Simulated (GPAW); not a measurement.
**Mn2ZnAs2: optical spectrum from first principles**

Aim: the dielectric function of Mn2ZnAs2, and the optical constants that follow from it.

Main program and level: GPAW 26.7.0; DFT, RPBE, plane-wave PAW (GPAW data sets), scalar-relativistic, RPA, optical limit.

### 1. Starting point

Symmetry: P-3m1, No. 164, trigonal system. The conventional cell has a = 4.099 Å, b = 4.099 Å, c = 6.572 Å, α = 90.00°, β = 90.00°, γ = 120.00°. Nearest to As lie 4 Mn at 2.53 to 2.62 Å and 3 Zn at 2.82 Å. Zn has 6 As at 2.82 Å nearest. Mn has 4 As at 2.53 to 2.62 Å nearest. Farther neighbours are not listed.

### 2. Ground state

The self-consistent density comes first; it also tells whether there is a gap, which decides the occupations and the need for a Drude term.

This step: DFT, RPBE, plane-wave PAW (GPAW data sets), scalar-relativistic, ground state (GPAW 26.7.0).

gs.py reads:

```python
from ase import Atoms
from ase.dft.bandgap import bandgap
from gpaw import GPAW, PW, FermiDirac

atoms = Atoms(['As', 'As', 'Zn', 'Mn', 'Mn'],
              cell=[[4.098999999993, 0.000000000000, 0.000000000000],
                    [-2.049499999996, 3.549838130106, 0.000000000000],
                    [0.000000000000, 0.000000000000, 6.572000000000]],
              scaled_positions=[[0.666666666667, 0.333333333333, 0.232070000000],
                                [0.333333333333, 0.666666666667, 0.767930000000],
                                [0.000000000000, 0.000000000000, 0.000000000000],
                                [0.666666666667, 0.333333333333, 0.630560000000],
                                [0.333333333333, 0.666666666667, 0.369440000000]],
              pbc=[True, True, True])
atoms.set_initial_magnetic_moments([0.0, 0.0, 0.0, 4.0, 4.0])
atoms.calc = GPAW(mode=PW(500), xc='RPBE', kpts={'size': (6, 6, 4), 'gamma': True},
                  occupations=FermiDirac(0.05), maxiter=150, txt='gs.txt')
print('energy (eV)', atoms.get_potential_energy())
print('Fermi level (eV)', atoms.calc.get_fermi_level())
print('valence electrons', atoms.calc.get_number_of_electrons())
print('gap (eV)', bandgap(atoms.calc, output=None)[0])
print('direct gap (eV)', bandgap(atoms.calc, direct=True, output=None)[0])
print('moments', atoms.get_magnetic_moments().round(3).tolist())
atoms.calc.write('gs.gpw')
```

The run is started by

```console
OMP_NUM_THREADS=1 python gs.py
```

Numbers of over 12 decimals in the logs are rounded to 6 here.

The log of the run:

```text
__  _  _
 | _ |_)|_||  |
 |__||  | ||/\| - 26.7.0

Versions:
  Python: 3.12.14
  ASE:    3.29.0
  Numpy:  2.5.5
  Scipy:  1.18.1
  Libxc:  7.0.0

Input parameters:
  mode=PW(ecut=500.0),
  kpts=MonkhorstPack(size=(6, 6, 4), gamma=True),
  maxiter=150,
  occupations=Occupations(name='fermi-dirac', width=0.05, fixmagmom=False),
  xc=XC(name='RPBE')

Diagonalizing LCAO Hamiltonian
Converting LCAO to pw mode

         As

             Mn
         Mn

             As

       Zn

Atoms  # Å, Bohr magnetons
|   | symbol |         x |        y |        z |    initial magnetic moments |
| 0 |     As |  2.049500 | 1.183279 | 1.525164 | ( 0.0000,  0.0000,  0.0000) |
| 1 |     As | -0.000000 | 2.366559 | 5.046836 | ( 0.0000,  0.0000,  0.0000) |
| 2 |     Zn |  0.000000 | 0.000000 | 0.000000 | ( 0.0000,  0.0000,  0.0000) |
| 3 |     Mn |  2.049500 | 1.183279 | 4.144040 | ( 0.0000,  0.0000,  4.0000) |
| 4 |     Mn | -0.000000 | 2.366559 | 2.427960 | ( 0.0000,  0.0000,  4.0000) |

Unit cell  # Å
| periodic |         x |        y |        z |  lengths |     angles |
|      yes |  4.099000 | 0.000000 | 0.000000 | 4.099000 |  90.000000 |
|      yes | -2.049500 | 3.549838 | 0.000000 | 4.099000 |  90.000000 |
|      yes |  0.000000 | 0.000000 | 6.572000 | 6.572000 | 120.000000 |

Number of symmetries: 12
Symmetry operations  # r_c * U_cc + t_c -> r_c
|    | kind |            matrix            |
|  0 |  σ   |  1, 1, 0,  0,-1, 0,  0, 0, 1 |
|  1 |  S6  |  1, 1, 0, -1, 0, 0,  0, 0,-1 |
|  2 |  E   |  1, 0, 0,  0, 1, 0,  0, 0, 1 |
|  3 |  C2  |  1, 0, 0, -1,-1, 0,  0, 0,-1 |
|  4 |  C2  |  0, 1, 0,  1, 0, 0,  0, 0,-1 |
|  5 |  C3  |  0, 1, 0, -1,-1, 0,  0, 0, 1 |
|  6 |  S6  |  0,-1, 0,  1, 1, 0,  0, 0,-1 |
|  7 |  σ   |  0,-1, 0, -1, 0, 0,  0, 0, 1 |
|  8 |  σ   | -1, 0, 0,  1, 1, 0,  0, 0, 1 |
|  9 |  i   | -1, 0, 0,  0,-1, 0,  0, 0,-1 |
| 10 |  C3  | -1,-1, 0,  1, 0, 0,  0, 0, 1 |
| 11 |  C2  | -1,-1, 0,  0, 1, 0,  0, 0,-1 |

BZ-sampling:
  Number of BZ points: 144
  Number of IBZ points: 24

  Monkhorst-Pack size: [6, 6, 4]
  Monkhorst-Pack shift: [0.083333, 0.083333, 0.125]

K-points  # in reciprocal-cell coordinates
|     |                                coordinates |     weight |
|   0 | (  0.00000000,   0.00000000,   0.00000000) | 0.00694444 |
|   1 | (  0.00000000,   0.00000000,   0.25000000) | 0.01388889 |
|   2 | (  0.00000000,   0.00000000,   0.50000000) | 0.00694444 |
|   3 | (  0.16666667,   0.00000000,  -0.25000000) | 0.04166667 |
|   4 | (  0.16666667,   0.00000000,   0.00000000) | 0.04166667 |
|   5 | (  0.16666667,   0.00000000,   0.25000000) | 0.04166667 |
|   6 | (  0.16666667,   0.00000000,   0.50000000) | 0.04166667 |
|   7 | (  0.33333333,  -0.16666667,   0.00000000) | 0.04166667 |
|   8 | (  0.33333333,  -0.16666667,   0.25000000) | 0.08333333 |
|   9 | (  0.33333333,  -0.16666667,   0.50000000) | 0.04166667 |
| ... |                                            |            |
|  23 | (  0.50000000,   0.50000000,   0.50000000) | 0.02083333 |

Plane wave coefficients: 2449
Cutoff: 500.0 eV

Spin-components: 2 (collinear spins)
Bands:           40
Projectors:      28
Spin-degeneracy: 1
Datatype:        complex128

Parallelization:
  kpt:    1
  domain: 1
  band:   1

Density:
  Valence electrons: 52.0
  Components: 2
  Grid points: [24 24 35]
  Charge: 0.0  # |e|

Potential:
  Grid points: [24 24 35]

species:
  As:
    name:    Arsenic
    id:
    Z:       33.0
    valence: 5
    core:    28
    charge:  0.0  # [|e|]
    compensation charges:
      type: gauss
      rc: 0.33  # [Å]
      lmax: 2
    cutoffs:
      filter: 1.87  # [Å]
      core: 2.96  # [Å]
    projectors
    | kind |    occ | energy [eV] | rcut [Å] |
    |   4s |  2.000 |     -14.426 |    1.058 |
    |   4p |  3.000 |      -5.163 |    1.058 |
    |    s |        |      12.785 |    1.058 |
    |    p |        |      22.048 |    1.058 |
    |    d |        |       0.000 |    1.058 |

    Using partial waves for As as LCAO basis

  Zn:
    name:    Zinc
    id:
    Z:       30.0
    valence: 12
    core:    18
    charge:  0.0  # [|e|]
    compensation charges:
      type: gauss
      rc: 0.37  # [Å]
      lmax: 2
    cutoffs:
      filter: 2.14  # [Å]
      core: 2.28  # [Å]
    projectors
    | kind |    occ | energy [eV] | rcut [Å] |
    |   4s |  2.000 |      -5.882 |    1.286 |
    |   4p |  0.000 |      -1.115 |    1.270 |
    |   3d | 10.000 |     -10.078 |    1.180 |
    |    s |        |      21.329 |    1.286 |
    |    p |        |      26.096 |    1.270 |
    |    d |        |      17.133 |    1.180 |

    Using partial waves for Zn as LCAO basis

  Mn:
    name:    Manganese
    id:
    Z:       25.0
    valence: 15
    core:    10
    charge:  0.0  # [|e|]
    compensation charges:
      type: gauss
      rc: 0.38  # [Å]
      lmax: 2
    cutoffs:
      filter: 2.14  # [Å]
      core: 0.86  # [Å]
    projectors
    | kind |    occ | energy [eV] | rcut [Å] |
    |   3s |  2.000 |     -85.954 |    1.275 |
    |   4s |  2.000 |      -5.040 |    1.275 |
    |   3p |  6.000 |     -54.618 |    1.281 |
    |   4p |  0.000 |      -1.367 |    1.281 |
    |   3d |  5.000 |      -6.715 |    1.138 |
    |    d |        |      20.497 |    1.138 |

    Using partial waves for Mn as LCAO basis

Reference energy: -234923.926314  # eV

eigensolver:
  PPCG
  Converge bands: occupied
  niter=2

density mixing:
  MSR1-Mixer
  Pratt-step length: 0.05
  Maximum mixing coefficient: 0.75
  Old densities: 10
  SVD Regularization: 0.005
  Good broyden scale: 1.0
  Trust region scale: 1.0
  Backstep threshold: 4.0
  History deletion threshold: 6.0
  Fourier metric: weight=20.0, sigma=0.015

occupation numbers:
  Fermi-Dirac:
    width: 0.0500  # eV

poisson solver:
  ecut: 4000.0  # eV

xc functional:
  name: RPBE with 2 nearest neighbor stencil

convergence criteria:
- Maximum [total energy] change in last 3 cyles: 0.0005 eV / valence electron
- Maximum integral of absolute [dens]ity change: 0.0001 electrons / valence electron
- Maximum integral of absolute [eigenst]ate change: 4e-08 eV^2 / valence electron
maximum number of iterations: 150

SCF iterations
|iter     |      energy | eigst |  dens |  magmom |
|iter:   1||  -28.712477 | +0.34 |       |  +8.0115|
|iter:   2||  -27.856483 | -1.58 | -1.03 |  +7.9352|
|iter:   3||  -27.394957 | -1.91 | -1.19 |  +7.8252|
|iter:   4||  -27.366907 | -2.21 | -1.41 |  +7.8141|
|iter:   5||  -27.409874 | -2.63 | -1.59 |  +7.7671|
|iter:   6||  -27.430254 | -3.00 | -1.90 |  +7.6993|
|iter:   7||  -27.433944c| -3.64 | -2.34 |  +7.6654|
|iter:   8||  -27.434267c| -4.80 | -2.83 |  +7.6573|
|iter:   9||  -27.434509c| -4.74 | -3.00 |  +7.6432|
|iter:  10||  -27.434459c| -5.06 | -3.32 |  +7.6241|
|iter:  11||  -27.434390c| -5.80 | -3.53 |  +7.6108|
|iter:  12||  -27.434316c| -6.00 | -3.69 |  +7.6002|
|iter:  13||  -27.434286c| -6.57 | -3.93 |  +7.5945|
|iter:  14||  -27.434292c| -7.41c| -4.47c|  +7.5956|

Converged in 14 steps
SCF loop duration: 117.015 s (8.358 s/step)
Energy contributions relative to reference atoms: (reference = -234923.926314)

Energy contributions:
  Kinetic:          35.349264
  Coulomb:         -29.343667
  Zero:              0.276408
  External:          0.000000
  Xc:              -33.692737
  Entropy:          -0.047118
  Spinorbit:         0.000000
  ----------------------------
  Free energy:     -27.457851
  Extrapolated:    -27.434292

dipole moment: (-3.864085, -6.692791, -12.390712)  # |e|*Ang

Total magnetic moment: (0.000000, 0.000000, 7.595559)

Local magnetic moments
|        x |        y |         z |
| 0.000000 | 0.000000 | -0.059937 |  # As   0
| 0.000000 | 0.000000 | -0.059937 |  # As   1
| 0.000000 | 0.000000 |  0.050542 |  # Zn   2
| 0.000000 | 0.000000 |  3.536720 |  # Mn   3
| 0.000000 | 0.000000 |  3.536720 |  # Mn   4

Fermi level: 6.342
Eigenvalues  # (at kpt = [0.000, 0.000, 0.000])
| band index |      eig [eV] | occ [0-1] |      eig [eV] | occ [0-1] |
|          0 |       -74.935 |     1.000 |       -71.031 |     1.000 |
|        ... |               |           |               |           |
|         16 |         2.402 |     1.000 |         4.029 |     1.000 |
|         17 |         2.402 |     1.000 |         4.029 |     1.000 |
|         18 |         2.708 |     1.000 |         4.314 |     1.000 |
|         19 |         2.726 |     1.000 |         4.314 |     1.000 |
|         20 |         2.726 |     1.000 |         4.427 |     1.000 |
|         21 |         3.612 |     1.000 |         6.460 |     0.087 |
|         22 |         3.612 |     1.000 |         6.460 |     0.086 |
|         23 |         4.230 |     1.000 |         7.056 |     0.000 |
|         24 |         4.324 |     1.000 |         7.566 |     0.000 |
|         25 |         4.324 |     1.000 |         7.566 |     0.000 |
|         26 |         6.790 |     0.000 |         7.819 |     0.000 |
|         27 |         7.060 |     0.000 |         8.469 |     0.000 |
|         28 |         7.060 |     0.000 |         8.878 |     0.000 |
|         29 |         7.414 |     0.000 |         8.878 |     0.000 |
|         30 |         7.423 |     0.000 |         9.277 |     0.000 |
|        ... |               |           |               |           |
|         39 |        14.835 |     0.000 |        15.822 |     0.000 |

No gap
No difference between direct/indirect transitions

--- standard output ---
energy (eV) -27.434292
Fermi level (eV) 6.342254
valence electrons 52.0
gap (eV) 0.0
direct gap (eV) 0.0
moments [-0.06, -0.06, 0.051, 3.537, 3.537]
```

The job ended after 2 min (1 thread of Arm Neoverse V2, shared host; peak memory 0.27 GiB).

This step gave:

| Property | Result |
| --- | --- |
| energy | -27.43 eV |
| Fermi energy | 6.342 eV |
| electrons | 52 |
| site moments | -0.06, -0.06, 0.051, 3.537, 3.537 μB |

There are states at the Fermi level within the smearing, so the occupations stay smeared and the carriers get a Drude term.

### 3. Bands for the response

The response needs many more empty bands than the density does.

This step: DFT, RPBE, plane-wave PAW (GPAW data sets), scalar-relativistic, bands at fixed density (GPAW 26.7.0).

nscf.py reads:

```python
from ase.dft.bandgap import bandgap
from gpaw import GPAW, FermiDirac

calc = GPAW('gs.gpw').fixed_density(kpts={'size': (12, 12, 6), 'gamma': True}, nbands=65, convergence={'bands': 59},
                                    occupations=FermiDirac(0.05), txt='nscf.txt')
print('gap (eV)', bandgap(calc, output=None)[0])
print('direct gap (eV)', bandgap(calc, direct=True, output=None)[0])
print('top band over the Fermi level (eV)', min(calc.get_eigenvalues(kpt=k)[58] for k in range(len(calc.get_ibz_k_points()))) - calc.get_fermi_level())
calc.write('full.gpw', mode='all')
```

The run is started by

```console
OMP_NUM_THREADS=1 python nscf.py
```

The log of the run:

```text
Diagonalizing LCAO Hamiltonian
Converting LCAO to pw mode
convergence criteria:
- Maximum integral of absolute [eigenst]ate change: 4e-08 eV^2 / valence electron
maximum number of iterations: 150

SCF iterations
|iter     |      energy | eigst |  dens |  magmom |
|iter:   1||             | +2.69 |       |  +7.5956|
|iter:   2||             | +2.06 |       |  +7.5956|
|iter:   3||             | +1.23 |       |  +7.5956|
|iter:   4||             | +0.18 |       |  +7.5956|
|iter:   5||             | -0.53 |       |  +7.5956|
|iter:   6||             | -1.27 |       |  +7.5956|
|iter:   7||             | -1.89 |       |  +7.5956|
|iter:   8||             | -2.64 |       |  +7.5956|
|iter:   9||             | -3.24 |       |  +7.5956|
|iter:  10||             | -3.97 |       |  +7.5956|
|iter:  11||             | -4.54 |       |  +7.5956|
|iter:  12||             | -5.25 |       |  +7.5956|
|iter:  13||             | -5.77 |       |  +7.5956|
|iter:  14||             | -6.21 |       |  +7.5956|
|iter:  15||             | -6.58 |       |  +7.5956|
|iter:  16||             | -6.94 |       |  +7.5956|
|iter:  17||             | -7.29 |       |  +7.5956|
|iter:  18||             | -7.58c|       |  +7.5956|
SCF steps: 18
  __  _  _
 | _ |_)|_||  |
 |__||  | ||/\| - 26.7.0

Versions:
  Python: 3.12.14
  ASE:    3.29.0
  Numpy:  2.5.5
  Scipy:  1.18.1
  Libxc:  7.0.0

Input parameters:
  mode=PW(ecut=500.0),
  convergence={'bands': 59},
  gpts=array([24, 24, 35]),
  kpts=MonkhorstPack(size=(12, 12, 6), gamma=True),
  maxiter=150,
  nbands=65,
  occupations=Occupations(name='fermi-dirac', width=0.05, fixmagmom=False),
  parallel={},
  xc=XC(name='RPBE')

--- standard output ---
gap (eV) 0.0
direct gap (eV) 0.0
top band over the Fermi level (eV) 19.573105
```

Wall time 14 min (1 thread); peak memory 0.79 GiB.

(Continued in part 2 of 2.)

[Machine, clock and banner lines and Python warnings are left out of the logs.]

[Logs are printed without paths, hosts, clocks, repeated set-up lines and the standing remarks that a program may print on its own settings, such as how far it seeks lower states.]

[Hosts, paths, dates, database ids (printed as entryN), source tags and the programs' standing remarks are cut or masked in the printed files.]
